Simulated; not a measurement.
## Meshes and cutoff for the phonons of InP (P6_3mc)

Wanted: convergence of the phonons of InP (P6_3mc) against cost.

Main program and level: unnamed code; DFT LDA, scalar-relativistic, plane waves, PAW; PAW set soft_1.

Most raw output is cut from this account.

In doubt: the program warns that the response may not be converged on this k-mesh (steps 4, 5, 6), which bears on the force constants and all frequencies.

## Step 1: Set-up

Symmetry: P6_3mc, No. 186, hexagonal system. The conventional cell has a = 4.111 Å, b = 4.111 Å, c = 6.754 Å, α = 90.00°, β = 90.00°, γ = 120.00°. Nearest to In lie 4 P at 2.52 to 2.53 Å. Nearest to P lie 4 In at 2.52 to 2.53 Å. Farther neighbours are not listed.

Structure file:

```cif
data_structure
_symmetry_space_group_name_H-M 'P6_3mc'
_symmetry_Int_Tables_number 186
_cell_length_a 4.1110
_cell_length_b 4.1110
_cell_length_c 6.7540
_cell_angle_alpha 90.000
_cell_angle_beta 90.000
_cell_angle_gamma 120.000
_cell_volume 98.85
loop_
_atom_site_label
_atom_site_type_symbol
_atom_site_symmetry_multiplicity
_atom_site_Wyckoff_symbol
_atom_site_fract_x
_atom_site_fract_y
_atom_site_fract_z
_atom_site_occupancy
In1 In 2 b 0.66667 0.33333 0.50032 1
P1 P 2 b 0.66667 0.33333 0.87468 1
```

## Step 2: Relaxing to small forces for the phonons

The k mesh is raised to 18×18×12 since a zone-centre run on the first mesh warned that it was too coarse for the force constants, and the cell is relaxed again on it.

Contents of input.yaml:

```yaml
crystal:
  lattice:
    - [4.1109774308, 0.0, 0.0]
    - [-2.0554887154, 3.5602108895, 0.0]
    - [0.0, 0.0, 6.7539741606]
  atoms:
    - { symbol: In, position: [0.6666666667, 0.3333333333, 0.50032305] }
    - { symbol: In, position: [0.3333333333, 0.6666666667, 0.00032305] }
    - { symbol: P, position: [0.6666666667, 0.3333333333, 0.87467795] }
    - { symbol: P, position: [0.3333333333, 0.6666666667, 0.37467795] }
kpoints:
  mp_grid: { grid: [18, 18, 12] }
hamiltonian:
  xc: lda
  pseudopotentials: { kind: paw, paw: { folder: soft_1 }, xc_functional: pbe }
scf:
  occupations: { method: fixed }
output:
  forces: true
  stress: true
  eigenvalues: true
relax:
  adjacent_minimum: "off"
  f_tol: 0.001
  max_steps: 60
  cell: { stress_tol: 0.01 }
```

Run with:

```sh
dft run input.yaml --threads 8 --pin off --max-ram 16384MiB --backend cpu --events-out ev --progress --plain --runs-dir out
```

Elapsed: 16 s, on 8 threads of Arm Neoverse V2, shared host; peak memory 0.78 GiB; 2 min of CPU time.

Little changed from the start: no atom moved by 0.005 Å and no cell edge by 0.1 %.

This step gave:

```yaml
pressure: 0.001241 GPa
gap_on_the_k_mesh: 0.6400 eV
volume_per_atom: 24.71 Å³
direct_gap_on_mesh: 0.6400 eV
```

The largest force component left is 0.32 meV/Å and the pressure is 0.001 GPa, within the tolerances set. The cell now holds 24.71 Å³/atom.

## Step 3: Phonons on a q mesh

The mesh has a single point along some directions, so zone-edge points there are not solved. Linear response on a 2×2×1 q mesh gives force constants as far as a supercell of that size would, and the tensors from the zone-centre run are typed in so that the long-range dipole term is interpolated apart.

input.yaml, the sections that differ from step 2:

```yaml
output:
  eigenvalues: true
phonons:
  method: dfpt
  qmesh: [2, 2, 1]
  temperatures: { t_max: 1000, t_step: 50 }
  qpath:
    path:
      - [[0.0, 0.0, 0.0], [0.5, 0.0, 0.0], [0.33333333, 0.33333333, 0.0], [0.0, 0.0, 0.0], [0.0, 0.0, 0.5], [0.5, 0.0, 0.5], [0.33333333, 0.33333333, 0.5], [0.0, 0.0, 0.5]]
      - [[0.5, 0.0, 0.5], [0.5, 0.0, 0.0]]
      - [[0.33333333, 0.33333333, 0.5], [0.33333333, 0.33333333, 0.0]]
    npoints: 10
  non_analytic_term:
    high_frequency_dielectric_tensor: [[10.9251, 0.0, 0.0], [0.0, 10.9251, 0.0], [0.0, 0.0, 11.155]]
    born_effective_charges:
      - { species: In, tensor: [[2.3081, 0.0, 0.0], [0.0, 2.3081, 0.0], [0.0, 0.0, 2.5183]] }
      - { species: In, tensor: [[2.3081, 0.0, 0.0], [0.0, 2.3081, 0.0], [0.0, 0.0, 2.5183]] }
      - { species: P, tensor: [[-2.3081, 0.0, 0.0], [0.0, -2.3081, 0.0], [0.0, 0.0, -2.5183]] }
      - { species: P, tensor: [[-2.3081, 0.0, 0.0], [0.0, -2.3081, 0.0], [0.0, 0.0, -2.5183]] }
    source: "zone-centre run at this cell"
# crystal, kpoints, hamiltonian, scf: as in step 2
# relax: removed
```

Run time: 4 min. Hardware: 8 threads; peak memory 5.1 GiB; 31 min of CPU time.

Numbers from this step:

```
sum-rule residual before enforcement                          : 1.35e-5 eV/Å²
point group                                                   : 6mm
highest optical mode at the zone centre (no LO-TO term)       : 334.3 cm⁻¹
lowest optical zone-centre mode                               : 50.7 cm⁻¹
lowest mode on the q mesh (acoustic modes at Γ apart)         : 50.7 cm⁻¹
highest frequency at a solved wavevector (no LO-TO term at Γ) : 342.4 cm⁻¹
```

Frequencies (cm⁻¹) solved at each irreducible wavevector; negative means imaginary. Frequencies by wavevector, by row:

```csv
q in reciprocal lattice units,star,mode 1,mode 2,mode 3,mode 4,mode 10,mode 11,mode 12
0 0 0,1,0,0,0,50.7,306.6,306.6,334.3
0 -0.5 0,3,51.2,64.5,78.9,86.5,317.4,333,342.4
```

Symmetry leaves 2 wavevectors to solve. The lowest mode among them, the acoustic zeros apart, lies at Γ and is real, 50.7 cm⁻¹.

## Step 4: Another k mesh, k-mesh 6×6×4

The k mesh is changed to 6×6×4 on a small fixed q mesh, to find the coarsest that serves.

input.yaml, the sections that differ from step 3:

```yaml
kpoints:
  mp_grid: { grid: [6, 6, 4] }
phonons:
  method: dfpt
  dielectric: true
  rigid_motions: translations
  qmesh: [2, 2, 1]
  temperatures: { t_max: 1000, t_step: 50 }
  qpath:
    path:
      - [[0.0, 0.0, 0.0], [0.5, 0.0, 0.0], [0.33333333, 0.33333333, 0.0], [0.0, 0.0, 0.0], [0.0, 0.0, 0.5], [0.5, 0.0, 0.5], [0.33333333, 0.33333333, 0.5], [0.0, 0.0, 0.5]]
      - [[0.5, 0.0, 0.5], [0.5, 0.0, 0.0]]
      - [[0.33333333, 0.33333333, 0.5], [0.33333333, 0.33333333, 0.0]]
    npoints: 10
# crystal, hamiltonian, scf, output: as in step 3
```

It took 54 s on 8 threads; peak memory 2.3 GiB.

The run finished; it serves as a test, and its numbers are not taken as the result.

## Step 5: Another k mesh, k-mesh 8×8×6

The k mesh is changed to 8×8×6 on a small fixed q mesh, to find the coarsest that serves.

input.yaml, as its differences from that of step 4:

```diff
@@ -11,3 +11,3 @@
 kpoints:
-  mp_grid: { grid: [6, 6, 4] }
+  mp_grid: { grid: [8, 8, 6] }
 hamiltonian:
```

Wall time 78 s (8 threads); peak memory 2.3 GiB; 9.6 min of CPU time.

The run finished; it serves as a test, and its numbers are not taken as the result.

## Step 6: Another k mesh, k-mesh 14×14×9

The k mesh is changed to 14×14×9 on a small fixed q mesh, to find the coarsest that serves.

input.yaml, as its differences from that of step 5:

```diff
@@ -11,3 +11,3 @@
 kpoints:
-  mp_grid: { grid: [8, 8, 6] }
+  mp_grid: { grid: [14, 14, 9] }
 hamiltonian:
```

Wall time 5.1 min (8 threads); peak memory 4.3 GiB.

Frequencies (cm⁻¹) solved at each irreducible wavevector; negative means imaginary. Frequencies by wavevector, by row:

```csv
q in reciprocal lattice units,star,mode 1,mode 2,mode 3,mode 4,mode 10,mode 11,mode 12
0 0 0,1,0,0,0,50.7,306.6,306.6,334.3
0 -0.5 0,3,51.2,64.5,78.9,86.5,317.4,333,342.4
```

The highest optical mode at the zone centre (no LO-TO term) is 334.3 cm⁻¹, +0.0 cm⁻¹ against the base run.

The log warns of the k mesh: “the force constants stand on the 14×14×9 k-mesh, whose period is 9.40 times the interband length at k = (0.0000, 0.0000, 0.0000), direct gap 0.640 eV, under 14: take them and everything formed from them as unconverged”.

## Step 7: Another cutoff, cutoff 170 eV

The cutoff is set to 170 eV on a small fixed q mesh.

input.yaml, as its differences from that of step 6:

```diff
@@ -11,3 +11,3 @@
 kpoints:
-  mp_grid: { grid: [14, 14, 9] }
+  mp_grid: { grid: [18, 18, 12] }
 hamiltonian:
@@ -21,4 +21,2 @@
   method: dfpt
-  dielectric: true
-  rigid_motions: translations
   qmesh: [2, 2, 1]
@@ -31 +29,3 @@
     npoints: 10
+basis:
+  ecutwfc: 170
```

Wall time 74 s (8 threads); peak memory 2.2 GiB.

The run finished; it serves as a test, and its numbers are not taken as the result.

## Step 8: Another cutoff, cutoff 230 eV

The cutoff is set to 230 eV on a small fixed q mesh.

input.yaml, as its differences from that of step 7:

```diff
@@ -30,2 +30,2 @@
 basis:
-  ecutwfc: 170
+  ecutwfc: 230
```

Run time: 2 min. Hardware: 8 threads; peak memory 2.7 GiB; 15 min of CPU time.

The run finished; it serves as a test, and its numbers are not taken as the result.

## Step 9: Another cutoff, cutoff 290 eV

The cutoff is set to 290 eV on a small fixed q mesh.

input.yaml, as its differences from that of step 8:

```diff
@@ -30,2 +30,2 @@
 basis:
-  ecutwfc: 230
+  ecutwfc: 290
```

Elapsed: 2.5 min, on 8 threads; peak memory 3.3 GiB; 19 min of CPU time.

The run finished; it serves as a test, and its numbers are not taken as the result.

## Step 10: Results

```yaml
highest_optical_mode_at_the_zone_centre_no_lo_to_term_k_mesh_6x6x4: 334 cm⁻¹
highest_optical_mode_at_the_zone_centre_no_lo_to_term_k_mesh_8x8x6: 334 cm⁻¹
highest_optical_mode_at_the_zone_centre_no_lo_to_term_k_mesh_14x14x9: 334 cm⁻¹
highest_optical_mode_at_the_zone_centre_no_lo_to_term_cutoff_170_ev: 339 cm⁻¹
highest_optical_mode_at_the_zone_centre_no_lo_to_term_cutoff_230_ev: 336 cm⁻¹
highest_optical_mode_at_the_zone_centre_no_lo_to_term_cutoff_290_ev: 333 cm⁻¹
```

**Reading.** Over the whole k mesh series, coarse runs included, the lowest mode on the q mesh (acoustic modes at Γ apart) runs from 50.3 to 50.7 cm⁻¹; from 6×6×4 on all solved modes stay within 0.5 cm⁻¹ of the finest run (14×14×9), against a tolerance of 3.4. Over the whole cutoff series, coarse runs included, the lowest mode on the q mesh (acoustic modes at Γ apart) runs from -17.6 to 51.4 cm⁻¹; from 230 eV on all solved modes stay within 3.0 cm⁻¹ of the finest run (290 eV), against a tolerance of 3.4. All runs share the cell relaxed at the base settings, which is not exactly at rest under another k mesh or cutoff. The q mesh is too sparse to interpolate, so only the solved wavevectors are given. The program warns that the interpolation holds no quadrupole term, so branches close to Γ can be off in this crystal. The PAW files were made for PBE and serve the other functionals too. These are harmonic frequencies at zero temperature: anharmonic shifts, linewidths and thermal expansion are left out.

[Logs are printed without paths, hosts, clocks, repeated set-up lines and the standing remarks that a program may print on its own settings, such as how far it seeks lower states.]

[Hosts, paths, dates, database ids (printed as entryN), source tags and the programs' standing remarks are cut or masked in the printed files.]
